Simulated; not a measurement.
## MgO (Fm-3m): G0W0 against the exchange fraction of its start

Aim: G0W0 for MgO (Fm-3m) as the exact-exchange fraction of the start is raised.

Main program and level: unnamed code; G0W0 on a series of starts, plane waves, PAW.

**What was measured.**

- Gap 7.83 eV: literature experimental gap; bulk crystal (quoted in “Electronic structure of alkaline earth and post-transition metal oxides”, 2009, arxiv:0908.1581).

This is a report of a sequence of runs, with most program output left out.

## Step 1: The structure

Symmetry: Fm-3m, No. 225, cubic system. Conventional cell: a = 4.194 Å, b = 4.194 Å, c = 4.194 Å, α = 90.00°, β = 90.00°, γ = 90.00°. Nearest to Mg lie 6 O at 2.10 Å. O has 6 Mg at 2.10 Å nearest. Farther neighbours and most contacts between anions are not listed.

Coordinates:

```cif
data_structure
_symmetry_space_group_name_H-M 'P 1'
_symmetry_Int_Tables_number 1
_cell_length_a 2.9656
_cell_length_b 2.9656
_cell_length_c 2.9656
_cell_angle_alpha 60.000
_cell_angle_beta 60.000
_cell_angle_gamma 60.000
_cell_volume 18.44
loop_
_atom_site_label
_atom_site_type_symbol
_atom_site_fract_x
_atom_site_fract_y
_atom_site_fract_z
_atom_site_occupancy
Mg1 Mg 0.00000 0.00000 0.00000 1
O2 O 0.50000 0.50000 0.50000 1
```

The cell and positions are those that the Materials Project relaxed with its own functionals (PBE, PBE+U or r2SCAN), kept fixed.

## Step 2: Start PBE

G0W0 replaces the xc potential by the self-energy, built once from these orbitals. Only a window of levels is corrected, while the sums run over the empty bands that the input names. This step takes PAW set soft_1 files.

This step: G0W0 on PBE, plane waves, PAW; PAW set soft_1.

Contents of input.yaml:

```yaml
crystal:
  lattice:
    - [0.0, 2.0970013927, 2.0970013927]
    - [2.0970013927, 0.0, 2.0970013927]
    - [2.0970013927, 2.0970013927, 0.0]
  atoms:
    - { symbol: Mg, position: [0.0, 0.0, 0.0] }
    - { symbol: O, position: [0.5, 0.5, 0.5] }
kpoints:
  mp_grid: { grid: [8, 8, 8] }
hamiltonian:
  xc: pbe
  pseudopotentials: { kind: paw, paw: { folder: soft_1 } }
scf:
  occupations: { method: fixed }
gw:
  n_empty_bands: 76
  ecut_chi: 150.0
  qp_bands: [v2, c2]
  qp_kpoints: band_edges
  screening: { model: contour_deformation }
```

Run with:

```
> dft run input.yaml --threads 3 --pin off --max-ram 92160MiB --backend cuda --events-out ev --progress --plain --runs-dir out --devices 1 --max-vram 13GiB
```

Wall time 39 s (1 × NVIDIA H100 80GB HBM3 (shared by 6 runs) with 3 threads of AMD EPYC 7R13 (Zen 3), shared host); peak memory 1.1 GiB.

This step gave:

- bands summed: 84
- RPA ε∞ on this mesh (eigenvalues): 3.030, 3.030, 3.030
- plane waves in the screening matrix: 65
- q-points in the mesh: 512
- G0W0 gap on the mesh: 7.297 eV
- k of the valence top: 0, 0, 0
- k of the conduction bottom: 0, 0, 0
- starting gap on the mesh: 4.873 eV
- Z at the valence top: 0.7920
- Z at the conduction bottom: 0.8480
- least direct G0W0 gap on the computed points: 7.297 eV

The gap on the mesh goes from 4.87 eV to 7.30 eV, a correction of +2.42 eV. Between the two edge states, bare exchange in place of the xc potential would open the gap by 10.26 eV, and correlation takes back 7.84 eV.

## Step 3: Start PBE with 10 % screened exact exchange

The share of exact exchange in the start is moved, to follow start and result together. These starts are built on PBE, whatever the semilocal base run was.

This step: G0W0 on PBE with a share 0.1 of screened exact exchange (omega 0.2078 1/A), plane waves, PAW; PAW set soft_1.

input.yaml, as its differences from that of step 2:

```diff
@@ -11,3 +11,6 @@
 hamiltonian:
-  xc: pbe
+  xc:
+    exchange: pbe
+    correlation: pbe
+    exx: { coeff: 0.1, omega: 0.2078 }
   pseudopotentials: { kind: paw, paw: { folder: soft_1 } }
```

It took 54 s on 1 × NVIDIA H100 80GB HBM3 (shared by 6 runs) with 3 threads; peak memory 1.2 GiB; 69 s of CPU time.

Numbers from this step:

```yaml
bands_summed: 84
rpa_eps_infinity_on_this_mesh_eigenvalues: 2.850, 2.850, 2.850
plane_waves_in_the_screening_matrix: 65
q_points_in_the_mesh: 512
g0w0_gap_on_the_mesh: 7.652 eV
k_of_the_valence_top: 0, 0, 0
k_of_the_conduction_bottom: 0, 0, 0
starting_gap_on_the_mesh: 5.561 eV
z_at_the_valence_top: 0.8043
z_at_the_conduction_bottom: 0.8574
least_direct_g0w0_gap_on_the_computed_points: 7.652 eV
```

Against the run with 8×8×8 mesh, 76 empty bands, screening to 150 eV, PAW set soft_1 files on PBE, the gap moves by +0.36 eV, while the start moved by +0.69 eV.

## Step 4: Start PBE with 15 % screened exact exchange

This step: G0W0 on PBE with a share 0.15 of screened exact exchange (omega 0.2078 1/A), plane waves, PAW; PAW set soft_1.

input.yaml, as its differences from that of step 3:

```diff
@@ -14,3 +14,3 @@
     correlation: pbe
-    exx: { coeff: 0.1, omega: 0.2078 }
+    exx: { coeff: 0.15, omega: 0.2078 }
   pseudopotentials: { kind: paw, paw: { folder: soft_1 } }
```

Wall time 48 s (1 × NVIDIA H100 80GB HBM3 (shared by 6 runs) with 3 threads); peak memory 1.2 GiB.

This step gave:

```yaml
bands_summed: 84
rpa_eps_infinity_on_this_mesh_eigenvalues: 2.771, 2.771, 2.771
plane_waves_in_the_screening_matrix: 65
g0w0_gap_on_the_mesh: 7.822 eV
k_of_the_valence_top: 0, 0, 0
k_of_the_conduction_bottom: 0, 0, 0
starting_gap_on_the_mesh: 5.911 eV
least_direct_g0w0_gap_on_the_computed_points: 7.822 eV
```

Against the run with 8×8×8 mesh, 76 empty bands, screening to 150 eV, PAW set soft_1 files on PBE with 10 % screened exact exchange, the gap moves by +0.17 eV, while the start moved by +0.35 eV.

## Step 5: Start PBE with 40 % screened exact exchange

This step: G0W0 on PBE with a share 0.4 of screened exact exchange (omega 0.2078 1/A), plane waves, PAW; PAW set soft_1.

input.yaml, as its differences from that of step 4:

```diff
@@ -14,3 +14,3 @@
     correlation: pbe
-    exx: { coeff: 0.15, omega: 0.2078 }
+    exx: { coeff: 0.4, omega: 0.2078 }
   pseudopotentials: { kind: paw, paw: { folder: soft_1 } }
```

Wall time 53 s (1 × NVIDIA H100 80GB HBM3 (shared by 6 runs) with 3 threads); peak memory 1.3 GiB; 69 s of CPU time.

Numbers from this step:

- bands summed: 84
- RPA ε∞ on this mesh (eigenvalues): 2.454, 2.454, 2.454
- plane waves in the screening matrix: 65
- G0W0 gap on the mesh: 8.601 eV
- k of the valence top: 0, 0, 0
- k of the conduction bottom: 0, 0, 0
- starting gap on the mesh: 7.721 eV
- least direct G0W0 gap on the computed points: 8.601 eV

Against the run with 8×8×8 mesh, 76 empty bands, screening to 150 eV, PAW set soft_1 files on PBE with 15 % screened exact exchange, the gap moves by +0.78 eV, while the start moved by +1.81 eV.

## Step 6: Start PBE with 50 % screened exact exchange

This step: G0W0 on PBE with a share 0.5 of screened exact exchange (omega 0.2078 1/A), plane waves, PAW; PAW set soft_1.

input.yaml, as its differences from that of step 5:

```diff
@@ -14,3 +14,3 @@
     correlation: pbe
-    exx: { coeff: 0.4, omega: 0.2078 }
+    exx: { coeff: 0.5, omega: 0.2078 }
   pseudopotentials: { kind: paw, paw: { folder: soft_1 } }
```

Wall time 52 s (1 × NVIDIA H100 80GB HBM3 (shared by 6 runs) with 3 threads); peak memory 1.3 GiB; 62 s of CPU time.

Numbers from this step:

```
bands summed                                 : 84
RPA ε∞ on this mesh (eigenvalues)            : 2.355, 2.355, 2.355
plane waves in the screening matrix          : 65
G0W0 gap on the mesh                         : 8.884 eV
k of the valence top                         : 0, 0, 0
k of the conduction bottom                   : 0, 0, 0
starting gap on the mesh                     : 8.468 eV
least direct G0W0 gap on the computed points : 8.884 eV
```

Against the run with 8×8×8 mesh, 76 empty bands, screening to 150 eV, PAW set soft_1 files on PBE with 40 % screened exact exchange, the gap moves by +0.28 eV, while the start moved by +0.75 eV.

## Step 7: Start PBE with 60 % screened exact exchange

This step: G0W0 on PBE with a share 0.6 of screened exact exchange (omega 0.2078 1/A), plane waves, PAW; PAW set soft_1.

input.yaml, as its differences from that of step 6:

```diff
@@ -14,3 +14,3 @@
     correlation: pbe
-    exx: { coeff: 0.5, omega: 0.2078 }
+    exx: { coeff: 0.6, omega: 0.2078 }
   pseudopotentials: { kind: paw, paw: { folder: soft_1 } }
```

The job ended after 32 s (1 × NVIDIA H100 80GB HBM3 (shared by 6 runs) with 3 threads; peak memory 1.4 GiB; 38 s of CPU time).

Numbers from this step:

- bands summed: 84
- RPA ε∞ on this mesh (eigenvalues): 2.268, 2.268, 2.268
- plane waves in the screening matrix: 65
- G0W0 gap on the mesh: 9.150 eV
- k of the valence top: 0, 0, 0
- k of the conduction bottom: 0, 0, 0
- starting gap on the mesh: 9.226 eV
- least direct G0W0 gap on the computed points: 9.150 eV

Against the run with 8×8×8 mesh, 76 empty bands, screening to 150 eV, PAW set soft_1 files on PBE with 50 % screened exact exchange, the gap moves by +0.27 eV, while the start moved by +0.76 eV.

## Step 8: The series

All with 8×8×8 mesh, 76 empty bands, screening to 150 eV, PAW set soft_1 files. The hybrids mix exact exchange into PBE, at short range alone; the row at zero is PBE. Times are wall times on 1 × NVIDIA H100 80GB HBM3 (shared by 6 runs) with 3 threads of AMD EPYC 7R13 (Zen 3), shared host, good to a factor of about two.

| exact-exchange fraction | starting gap (eV) | G0W0 gap (eV) | shift (eV) | mean RPA ε∞ | time |
| --- | --- | --- | --- | --- | --- |
| 0 | 4.87 | 7.30 | +2.42 | 3.03 | 39 s |
| 0.1 | 5.56 | 7.65 | +2.09 | 2.85 | 54 s |
| 0.15 | 5.91 | 7.82 | +1.91 | 2.77 | 48 s |
| 0.4 | 7.72 | 8.60 | +0.88 | 2.45 | 53 s |
| 0.5 | 8.47 | 8.88 | +0.42 | 2.35 | 52 s |
| 0.6 | 9.23 | 9.15 | −0.08 | 2.27 | 32 s |

How the two edges are built up, in eV (the quasiparticle level is the starting level plus Σx plus Σc less Vxc):

| run | edge | start | Σx | Σc | Vxc | Z | QP |
| --- | --- | --- | --- | --- | --- | --- | --- |
| PBE | valence top | 8.22 | -26.47 | 4.18 | -20.96 | 0.79 | 6.88 |
| PBE | conduction bottom | 13.09 | -10.15 | -3.66 | -14.90 | 0.85 | 14.18 |
| PBE with 60 % screened exact exchange | valence top | 5.11 | -26.45 | 3.18 | -23.97 | 0.85 | 5.80 |
| PBE with 60 % screened exact exchange | conduction bottom | 14.33 | -9.17 | -3.31 | -13.09 | 0.89 | 14.95 |

For a hybrid start, Vxc holds its share of exact exchange.

## Step 9: Results

| Quantity | Value |
| --- | --- |
| PBE | start 4.87 eV, G0W0 7.30 eV |
| PBE with 10 % screened exact exchange | start 5.56 eV, G0W0 7.65 eV |
| PBE with 15 % screened exact exchange | start 5.91 eV, G0W0 7.82 eV |
| PBE with 40 % screened exact exchange | start 7.72 eV, G0W0 8.60 eV |
| PBE with 50 % screened exact exchange | start 8.47 eV, G0W0 8.88 eV |
| PBE with 60 % screened exact exchange | start 9.23 eV, G0W0 9.15 eV |
| known limits | not at the basis limit |

**Reading.** From 0 to 0.6 the starting gap changes by +4.35 eV and the G0W0 gap by +1.85 eV, while the mean ε∞ goes from 3.03 to 2.27. The correction changes sign near 0.58, where start and G0W0 agree at about 9.11 eV. Against experiment, by G0W0@PBE: the gap of 7.30 eV lies −0.53 eV from the measured 7.83 eV (kind not stated, quoted 2009). The fundamental gap at the top of the series is 9.15 eV. These are gaps on a coarse mesh. The calculation has static nuclei and no excitons; a measured gap holds zero-point and thermal motion, which mostly lowers it. Against the values above the computed gap that would widen the miss. Too strong a screening could explain it: the start's gap is only 4.87 eV, and one shot does not repair that. Bands and cutoff are finite, so the gap is not at the basis limit. The miss can reach some tenths of an eV and take either sign; the mesh is an error of its own.

[Paths, hosts, dates, memory and timing lines, banners, echoed tables and standing remarks are left out of the program output.]

[Logs are printed without paths, hosts, clocks, repeated set-up lines and the standing remarks that a program may print on its own settings, such as how far it seeks lower states.]

[Runs of the session that timed out or met a known fault of the program may be left out.]

[Cells called generated may have been cut or substituted from an entry of the Crystallography Open Database or the Materials Project.]

[Hosts, paths, dates, database ids (printed as entryN), source tags and the programs' standing remarks are cut or masked in the printed files.]
